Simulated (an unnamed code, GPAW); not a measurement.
# CsS3Br (model structure): what the settings do to the optical spectrum

How far do the settings move the optical read-outs of CsS3Br (model structure)? The structure is a model built here, which may or may not match a known phase. It was built so: All Cl replaced by Br and O replaced by S in the R3m structure of CsClO3. The cell is first relaxed with the unnamed code.

Method: DFT, PBE, plane-wave PAW (GPAW data sets), scalar-relativistic, RPA, optical limit, in GPAW 26.7.0.

**1. The structure**

Symmetry: R3m, No. 160, trigonal system. The conventional cell has a = 7.859 Å, b = 7.859 Å, c = 10.097 Å, α = 90.00°, β = 90.00°, γ = 120.00°. Cs has 12 S at 3.94 to 4.36 Å and 4 Br at 4.70 to 4.73 Å nearest. Nearest to Br lie 3 S at 1.82 Å and 4 Cs at 4.70 to 4.73 Å. Nearest to S lie 1 Br at 1.82 Å and 4 Cs at 3.94 to 4.36 Å. All Cl replaced by Br and O replaced by S in the R3m structure of CsClO3. Farther neighbours and most contacts between anions are not listed.

**2. Relaxation**

Spectra hang on bond lengths, so the cell is first brought to its minimum.

This step: DFT, PBE, plane-wave PAW, default files, scalar-relativistic, relaxation (unnamed code).

Contents of input.yaml:

```yaml
crystal:
  lattice:
    - [3.9293860281, 2.2686320811, 3.3658315]
    - [-3.9293860281, 2.2686320811, 3.3658315]
    - [0.0, -4.5372641622, 3.3658315]
  atoms:
    - { symbol: Cs, position: [0.0, 0.0, 0.0] }
    - { symbol: Br, position: [0.4652, 0.4652, 0.4652] }
    - { symbol: S, position: [0.1505, 0.5216, 0.5216] }
    - { symbol: S, position: [0.5216, 0.5216, 0.1505] }
    - { symbol: S, position: [0.5216, 0.1505, 0.5216] }
kpoints:
  mp_grid: { grid: [4, 4, 4] }
scf:
  occupations: { method: fermi_dirac, width: 0.05 }
hamiltonian:
  xc: pbe
output:
  forces: true
  stress: true
relax:
  f_tol: 0.02
  max_steps: 50
  cell: {}
```

Command:

```
> dft run input.yaml --threads 1 --pin off --max-ram 4096MiB --backend cpu --events-out ev --progress --plain --runs-dir out
```

Numbers of over 12 decimals in the logs are rounded to 6 here.

Log:

```text
Engine: dft, aarch64-unknown-linux-gnu
Pseudopotentials: kind: paw
Pseudopotential: Cs, paw, valence charge 9, recommended cutoff 420 eV (normal), Cs.paw
Pseudopotential: Br, paw, valence charge 7, recommended cutoff 420 eV (normal), Br.paw
Pseudopotential: S, paw, valence charge 6, recommended cutoff 420 eV (normal), S.paw
Functional definition: PBE
  parameter kappa = 0.804
[...]
cell:  # Å, volume = 185.1468 Å³
    - [3.804426, 2.196486, 3.692728]
    - [-3.804426, 2.196486, 3.692728]
    - [2.818522912480332e-17, -4.392972, 3.692728]
  atoms:
    - { symbol: Cs, position: [0.052191, 0.052191, 0.052191] }
    - { symbol: Br, position: [0.372822, 0.372822, 0.372822] }
    - { symbol: S, position: [-0.069000, 0.651444, 0.651444] }
    - { symbol: S, position: [0.651444, 0.651444, -0.069000] }
    - { symbol: S, position: [0.651444, -0.069000, 0.651444] }
[key lines of the parts left out:]
SCF converged after 5 iterations
Free energy (F): -11161.856434 eV
Fermi energy:    2.831862 eV
P = ⅓ Tr σ = 0.0214 GPa (0.214 kbar)
```

Wall time 1.8 min (1 thread of Arm Neoverse V2, shared host); peak memory 0.38 GiB.

Step by step (22 of 29):

| step | energy less that of the first step (eV) | largest force component (eV/Å) | pressure (GPa) | volume (Å³) |
| --- | --- | --- | --- | --- |
| 1 | 0.0000 | 13.5729 | 21.08 | 180.02 |
| 2 | -5.1288 | 2.2449 | 3.61 | 184.78 |
| 4 | -5.5976 | 0.8129 | 0.51 | 187.35 |
| 5 | -5.7096 | 0.1042 | -0.21 | 178.59 |
| 6 | -5.7502 | 0.0907 | 0.17 | 167.24 |
| 8 | -5.7649 | 0.0868 | 0.11 | 166.09 |
| 9 | -5.7697 | 0.0522 | 0.15 | 166.50 |
| 10 | -5.7772 | 0.0189 | 0.06 | 169.37 |
| 12 | -5.8096 | 0.1920 | 0.27 | 173.14 |
| 13 | -5.8304 | 0.3280 | 0.60 | 172.65 |
| 14 | -6.1207 | 1.5912 | 0.99 | 173.21 |
| 16 | -7.6247 | 0.9045 | 4.70 | 175.25 |
| 17 | -8.0783 | 0.6616 | 0.07 | 194.79 |
| 18 | -8.1896 | 0.8707 | 1.08 | 201.81 |
| 20 | -8.3681 | 0.1530 | 0.11 | 199.17 |
| 21 | -8.4243 | 0.1401 | -0.17 | 196.48 |
| 22 | -8.4822 | 0.1277 | -0.20 | 192.64 |
| 24 | -8.5072 | 0.0517 | -0.06 | 189.98 |
| 25 | -8.5147 | 0.1059 | -0.17 | 188.59 |
| 26 | -8.5187 | 0.0984 | 0.11 | 185.39 |
| 28 | -8.5227 | 0.0024 | 0.02 | 185.15 |
| 29* | -8.5234 | 0.0024 | 0.02 | 185.15 |

Relaxation steps marked * repeat the geometry before them on a plane-wave basis chosen anew for their cell, so energy and pressure can jump there. Other such steps can lie between the rows shown.

Forces are held to the 6 operations that the run works with; a distortion that breaks them can't arise in this run.

| conventional cell, symmetrised | before | after | change |
| --- | --- | --- | --- |
| a (Å) | 7.859 | 7.609 | -3.2 % |
| b (Å) | 7.859 | 7.609 | -3.2 % |
| c (Å) | 10.097 | 11.078 | +9.7 % |
| volume (Å³/atom) | 36.00 | 37.03 | +2.8 % |

The atoms that moved most (Å, as changes of fractional coordinates times the final cell):

| atom | dx | dy | dz | length |
| --- | --- | --- | --- | --- |
| S5 | 1.329 | -0.767 | 0.148 | 1.542 |
| S4 | 0.000 | 1.535 | 0.148 | 1.542 |
| S3 | -1.329 | -0.767 | 0.148 | 1.542 |
| Br2 | 0.000 | 0.000 | -1.023 | 1.023 |
| Cs1 | 0.000 | 0.000 | 0.578 | 0.578 |

The relaxed structure:

```cif
data_structure
_symmetry_space_group_name_H-M 'P 1'
_symmetry_Int_Tables_number 1
_cell_length_a 5.7389
_cell_length_b 5.7389
_cell_length_c 5.7389
_cell_angle_alpha 83.047
_cell_angle_beta 83.047
_cell_angle_gamma 83.047
_cell_volume 185.15
loop_
_atom_site_label
_atom_site_type_symbol
_atom_site_fract_x
_atom_site_fract_y
_atom_site_fract_z
_atom_site_occupancy
Cs1 Cs 0.05219 0.05219 0.05219 1
Br2 Br 0.37282 0.37282 0.37282 1
S3 S 0.93100 0.65144 0.65144 1
S4 S 0.65144 0.65144 0.93100 1
S5 S 0.65144 0.93100 0.65144 1
```

The relaxation ends with a largest force component of 0.0024 eV/Å and a pressure of 0.02 GPa.

**3. Ground state**

The self-consistent density comes first; it also tells whether there is a gap, which decides the occupations and the need for a Drude term.

This step: DFT, PBE, plane-wave PAW (GPAW data sets), scalar-relativistic, ground state (GPAW 26.7.0).

Contents of gs.py:

```python
from ase import Atoms
from ase.dft.bandgap import bandgap
from gpaw import GPAW, PW, FermiDirac

atoms = Atoms(['Cs', 'Br', 'S', 'S', 'S'],
              cell=[[3.804425605409, 2.196486147395, 3.692727883200],
                    [-3.804425605409, 2.196486147395, 3.692727883200],
                    [0.000000000000, -4.392972294790, 3.692727883200]],
              scaled_positions=[[0.052190682800, 0.052190682800, 0.052190682800],
                                [0.372821596600, 0.372821596600, 0.372821596600],
                                [0.930999708400, 0.651444006100, 0.651444006100],
                                [0.651444006100, 0.651444006100, 0.930999708400],
                                [0.651444006100, 0.930999708400, 0.651444006100]],
              pbc=[True, True, True])
atoms.calc = GPAW(mode=PW(500), xc='PBE', kpts={'size': (4, 4, 4), 'gamma': True},
                  occupations=FermiDirac(0.05), maxiter=150, txt='gs.txt')
print('energy (eV)', atoms.get_potential_energy())
print('Fermi level (eV)', atoms.calc.get_fermi_level())
print('valence electrons', atoms.calc.get_number_of_electrons())
print('gap (eV)', bandgap(atoms.calc, output=None)[0])
print('direct gap (eV)', bandgap(atoms.calc, direct=True, output=None)[0])
atoms.calc.write('gs.gpw')
```

Command:

```
> OMP_NUM_THREADS=1 python gs.py
```

Log:

```text
__  _  _
 | _ |_)|_||  |
 |__||  | ||/\| - 26.7.0

Versions:
  Python: 3.12.14
  ASE:    3.29.0
  Numpy:  2.5.5
  Scipy:  1.18.1
  Libxc:  7.0.0

Input parameters:
  mode=PW(ecut=500.0),
  kpts=MonkhorstPack(size=(4, 4, 4), gamma=True),
  maxiter=150,
  occupations=Occupations(name='fermi-dirac', width=0.05, fixmagmom=False),
  xc=XC(name='PBE')

Diagonalizing LCAO Hamiltonian
Converting LCAO to pw mode

[...]
|         19 |         4.476 |     0.000 |
|         20 |         5.854 |     0.000 |

Gap: 1.570 eV
Transition (v -> c):
  (s=0, k=12, n=16, [0.50, 0.50, 0.50]) -> (s=0, k=6, n=17, [0.50, 0.00, 0.00])
Direct/indirect transitions are different
Direct gap: 1.596 eV
Transition at: (s=0, k=6, n=16, [0.50, 0.00, 0.00])

--- standard output ---
energy (eV) -16.435125
Fermi level (eV) 2.259886
valence electrons 34.0
gap (eV) 1.570100
direct gap (eV) 1.595983
[key lines of the parts left out:]
Converged in 9 steps
Free energy:     -16.435125
dipole moment: (-0.000000, 0.000000, -21.437468)  # |e|*Ang
```

Numbers from this step:

```
energy                 : -16.44 eV
Fermi energy           : 2.260 eV
gap on the k-mesh      : 1.570 eV
direct gap on the mesh : 1.596 eV
electrons              : 34
```

There is a gap, 1.57 eV on this mesh (points off the mesh can give less), so no carriers' term is needed.

**4. Bands for the response**

The response needs many more empty bands than the density does.

This step: DFT, PBE, plane-wave PAW (GPAW data sets), scalar-relativistic, bands at fixed density (GPAW 26.7.0).

Contents of nscf.py:

```python
from ase.dft.bandgap import bandgap
from gpaw import GPAW, FermiDirac

calc = GPAW('gs.gpw').fixed_density(kpts={'size': (6, 6, 6), 'gamma': True}, nbands=82, convergence={'bands': 76},
                                    occupations=FermiDirac(0.001), txt='nscf.txt')
print('gap (eV)', bandgap(calc, output=None)[0])
print('direct gap (eV)', bandgap(calc, direct=True, output=None)[0])
print('top band over the Fermi level (eV)', min(calc.get_eigenvalues(kpt=k)[75] for k in range(len(calc.get_ibz_k_points()))) - calc.get_fermi_level())
calc.write('full.gpw', mode='all')
```

Command:

```
> OMP_NUM_THREADS=1 python nscf.py
```

Log:

```text
Diagonalizing LCAO Hamiltonian
Converting LCAO to pw mode
convergence criteria:
- Maximum integral of absolute [eigenst]ate change: 4e-08 eV^2 / valence electron
maximum number of iterations: 150

SCF iterations
|iter     |      energy | eigst |  dens |
|iter:   1||             | +3.72 |       |
|iter:   2||             | +2.48 |       |
|iter:   3||             | +1.53 |       |
[...]
|iter:  18||             | -6.70 |       |
|iter:  19||             | -7.06 |       |
|iter:  20||             | -7.43c|       |
SCF steps: 20
  __  _  _
 | _ |_)|_||  |
 |__||  | ||/\| - 26.7.0

Versions:
  Python: 3.12.14
  ASE:    3.29.0
  Numpy:  2.5.5
  Scipy:  1.18.1
  Libxc:  7.0.0

Input parameters:
  mode=PW(ecut=500.0),
  convergence={'bands': 76},
  gpts=array([30, 30, 30]),
  kpts=MonkhorstPack(size=(6, 6, 6), gamma=True),
  maxiter=150,
  nbands=82,
  occupations=Occupations(name='fermi-dirac', width=0.001, fixmagmom=False),
  parallel={},
  xc=XC(name='PBE')

--- standard output ---
gap (eV) 1.570100
direct gap (eV) 1.595983
top band over the Fermi level (eV) 22.964440
```

**5. Dielectric function, RPA**

Local fields let the induced charge screen the field inside the cell, which as a rule lowers ε, most along directions where the density is uneven.

This step: DFT, PBE, plane-wave PAW (GPAW data sets), scalar-relativistic, RPA, optical limit (GPAW 26.7.0).

Contents of df.py:

```python
from gpaw.response.df import DielectricFunction

df = DielectricFunction('full.gpw', frequencies={'type': 'nonlinear', 'domega0': 0.03, 'omega2': 8},
                        ecut=60,
                        eta=0.2,
                        nbands=76,
                        txt='df.txt')
for direction in ['x', 'z']:
    df.get_dielectric_function(xc='RPA', direction=direction, filename=f'df_{direction}.csv')
```

Command:

```
> OMP_NUM_THREADS=1 python df.py
```

Log:

```text
Using integrator: PointIntegrator
NonLinearFrequencyDescriptor(from 0.000 to 45.517 eV, 453 points)
Nonperiodic BCs:  [False False False]
Using integrator: PointIntegrator
NonLinearFrequencyDescriptor(from 0.000 to 45.517 eV, 453 points)
Nonperiodic BCs:  [False False False]

Calculating chi0 body with:
    Ground state adapter containing:
    Number of spins: 1
    Number of kpoints: 216
    Number of irreducible kpoints: 32
    Number of completely occupied states: 17
    Number of partially occupied states: 17

    Linear response parametrization:
    q_c: [0.0, 0.0, 0.0]
[...]
Calculating chi0 optical extensions with:
    Ground state adapter containing:
    Number of spins: 1
    Number of kpoints: 216
    Number of irreducible kpoints: 32
    Number of completely occupied states: 17
    Number of partially occupied states: 17

    Linear response parametrization:
    Number of frequency points: 453
    Planewave cutoff: 60.0
    Number of bands: 76
    Number of planewaves: 197
    Broadening (eta): 0.2
Integrating chi0 head and wings.

Symmetries of q_c:
    Direct symmetries (Uq -> q): 6
    Indirect symmetries (TUq -> q): 6
In total 12 allowed symmetries.

32 groups of equivalent kpoints. 85.185185% reduction.

Integral kind: spectral function wings
```

This step gave:

```
electronic dielectric constant ε∞, mean over x, y and z (by symmetry where fewer were run) : 3.614
main peak of Im epsilon, first axis                                                        : 3.680 eV
```

Values under the direct gap are tails of Lorentzian lines. Im ε against photon energy; read off at these points:

| photon energy (eV) | E ∥ x | E ∥ z |
| --- | --- | --- |
| 0.0 | 0 | 0 |
| 1.0 | 0.118 | 0.0149 |
| 2.0 | 1.04 | 0.0864 |
| 3.0 | 2.88 | 0.196 |
| 3.7 | 5.92 | 0.406 |
| 4.0 | 3.84 | 0.265 |
| 5.0 | 0.453 | 0.305 |
| 6.0 | 1.43 | 1.38 |
| 6.5 | 1.92 | 3.04 |
| 6.6 | 1.89 | 3.15 |
| 7.0 | 1.61 | 2.51 |
| 8.0 | 1.38 | 1.34 |
| 9.0 | 2.42 | 1.41 |
| 9.6 | 2.55 | 1.34 |
| 10.0 | 2.23 | 1.23 |
| 11.0 | 1.66 | 1.51 |
| 12.0 | 1.56 | 1.08 |
| 13.0 | 1.64 | 1.10 |
| 14.0 | 1.44 | 1.25 |
| 15.0 | 1.20 | 1.49 |
| 16.0 | 1.04 | 1.47 |
| 17.0 | 1.01 | 1.29 |
| 18.0 | 0.754 | 0.985 |
| 19.0 | 0.595 | 0.877 |
| 20.0 | 0.483 | 0.632 |
| 21.0 | 0.439 | 0.565 |

**6. ALDA kernel**

ALDA on top of RPA lets exchange and correlation respond too.

This step: DFT, PBE, plane-wave PAW (GPAW data sets), scalar-relativistic, linear-response TDDFT with the ALDA kernel, optical limit (GPAW 26.7.0).

df.py, as its differences from that of step 5:

```diff
@@ -8,2 +8,2 @@
 for direction in ['x', 'z']:
-    df.get_dielectric_function(xc='RPA', direction=direction, filename=f'df_{direction}.csv')
+    df.get_dielectric_function(xc='ALDA', direction=direction, filename=f'df_{direction}.csv')
```

Command:

```
> OMP_NUM_THREADS=1 python df.py
```

Log:

```text
Using integrator: PointIntegrator
NonLinearFrequencyDescriptor(from 0.000 to 45.517 eV, 453 points)
Nonperiodic BCs:  [False False False]
Using integrator: PointIntegrator
NonLinearFrequencyDescriptor(from 0.000 to 45.517 eV, 453 points)
Nonperiodic BCs:  [False False False]

Calculating chi0 body with:
    Ground state adapter containing:
    Number of spins: 1
    Number of kpoints: 216
    Number of irreducible kpoints: 32
    Number of completely occupied states: 17
    Number of partially occupied states: 17

    Linear response parametrization:
    q_c: [0.0, 0.0, 0.0]
[...]
Calculating chi0 optical extensions with:
    Ground state adapter containing:
    Number of spins: 1
    Number of kpoints: 216
    Number of irreducible kpoints: 32
    Number of completely occupied states: 17
    Number of partially occupied states: 17

    Linear response parametrization:
    Number of frequency points: 453
    Planewave cutoff: 60.0
    Number of bands: 76
    Number of planewaves: 197
    Broadening (eta): 0.2
Integrating chi0 head and wings.

Symmetries of q_c:
    Direct symmetries (Uq -> q): 6
    Indirect symmetries (TUq -> q): 6
In total 12 allowed symmetries.

32 groups of equivalent kpoints. 85.185185% reduction.

Integral kind: spectral function wings
```

Numbers from this step:

| Property | Result |
| --- | --- |
| electronic dielectric constant ε∞, mean over x, y and z (by symmetry where fewer were run) | 3.830 |
| main peak of Im epsilon, first axis | 3.427 eV |

The runs together, line E ∥ x. The Im ε, E ∥ x by photon energy; read off at these points:

| photon energy (eV) | base run | ALDA kernel |
| --- | --- | --- |
| 0.00 | 0 | 0 |
| 0.50 | 0.0464 | 0.0503 |
| 1.00 | 0.118 | 0.127 |
| 1.50 | 0.329 | 0.353 |
| 2.00 | 1.04 | 1.11 |
| 2.50 | 2.03 | 2.17 |
| 3.00 | 2.88 | 3.26 |
| 3.43 | 5.76 | 6.58 |
| 3.50 | 5.77 | 6.54 |
| 3.68 | 5.93 | 6.35 |
| 4.00 | 3.84 | 3.32 |
| 4.50 | 0.881 | 0.809 |
| 5.00 | 0.453 | 0.492 |
| 5.50 | 0.771 | 0.993 |
| 6.00 | 1.43 | 1.94 |
| 6.50 | 1.92 | 2.20 |
| 7.00 | 1.61 | 1.80 |
| 7.50 | 1.47 | 1.45 |
| 8.00 | 1.38 | 1.63 |
| 8.50 | 1.31 | 1.99 |
| 9.00 | 2.42 | 2.35 |
| 9.50 | 2.51 | 2.72 |
| 9.62 | 2.55 | 2.73 |
| 10.00 | 2.23 | 2.47 |
| 10.50 | 2.09 | 2.25 |
| 11.00 | 1.66 | 1.76 |
| 11.50 | 1.57 | 1.67 |
| 12.00 | 1.56 | 1.66 |
| 12.50 | 1.72 | 1.79 |
| 13.00 | 1.64 | 1.70 |
| 13.50 | 1.52 | 1.72 |
| 14.00 | 1.44 | 1.56 |
| 14.50 | 1.31 | 1.37 |
| 15.00 | 1.20 | 1.30 |
| 15.50 | 1.13 | 1.20 |
| 16.00 | 1.04 | 1.04 |
| 16.50 | 0.960 | 0.986 |
| 17.00 | 1.01 | 0.998 |
| 17.50 | 0.888 | 0.847 |
| 18.00 | 0.754 | 0.729 |
| 18.50 | 0.703 | 0.641 |
| 19.00 | 0.595 | 0.543 |
| 19.50 | 0.551 | 0.515 |
| 20.00 | 0.483 | 0.447 |
| 20.50 | 0.455 | 0.428 |
| 21.00 | 0.439 | 0.425 |
| 21.50 | 0.428 | 0.408 |

ε∞ goes from 3.61 to 3.83 and the main peak goes from 3.68 to 3.43 eV.

**7. Summary of results**

```json
{
 "electronic dielectric constant ε∞, mean over x, y and z (by symmetry where fewer were run) (RPA)": "3.61",
 "main peak of Im epsilon, first axis": "3.68 eV"
}
```

**Reading.** ε∞ moves in “ALDA kernel” (+6 %). On the mesh the gap is 1.57 eV and the least direct gap 1.60 eV. In the base spectrum excitons and phonon-assisted transitions are missing; PBE gaps are as a rule too small, which pulls the onset down and ε∞ up. Spin-orbit coupling is left out although heavy atoms are present. The sum runs over mesh points, so small or evenly spaced maxima can still be ripples of the mesh.

[Machine, clock and banner lines and Python warnings are left out of the logs.]

[Logs are printed without paths, hosts, clocks, repeated set-up lines and the standing remarks that a program may print on its own settings, such as how far it seeks lower states.]

[Hosts, paths, dates, database ids (printed as entryN), source tags and the programs' standing remarks are cut or masked in the printed files.]
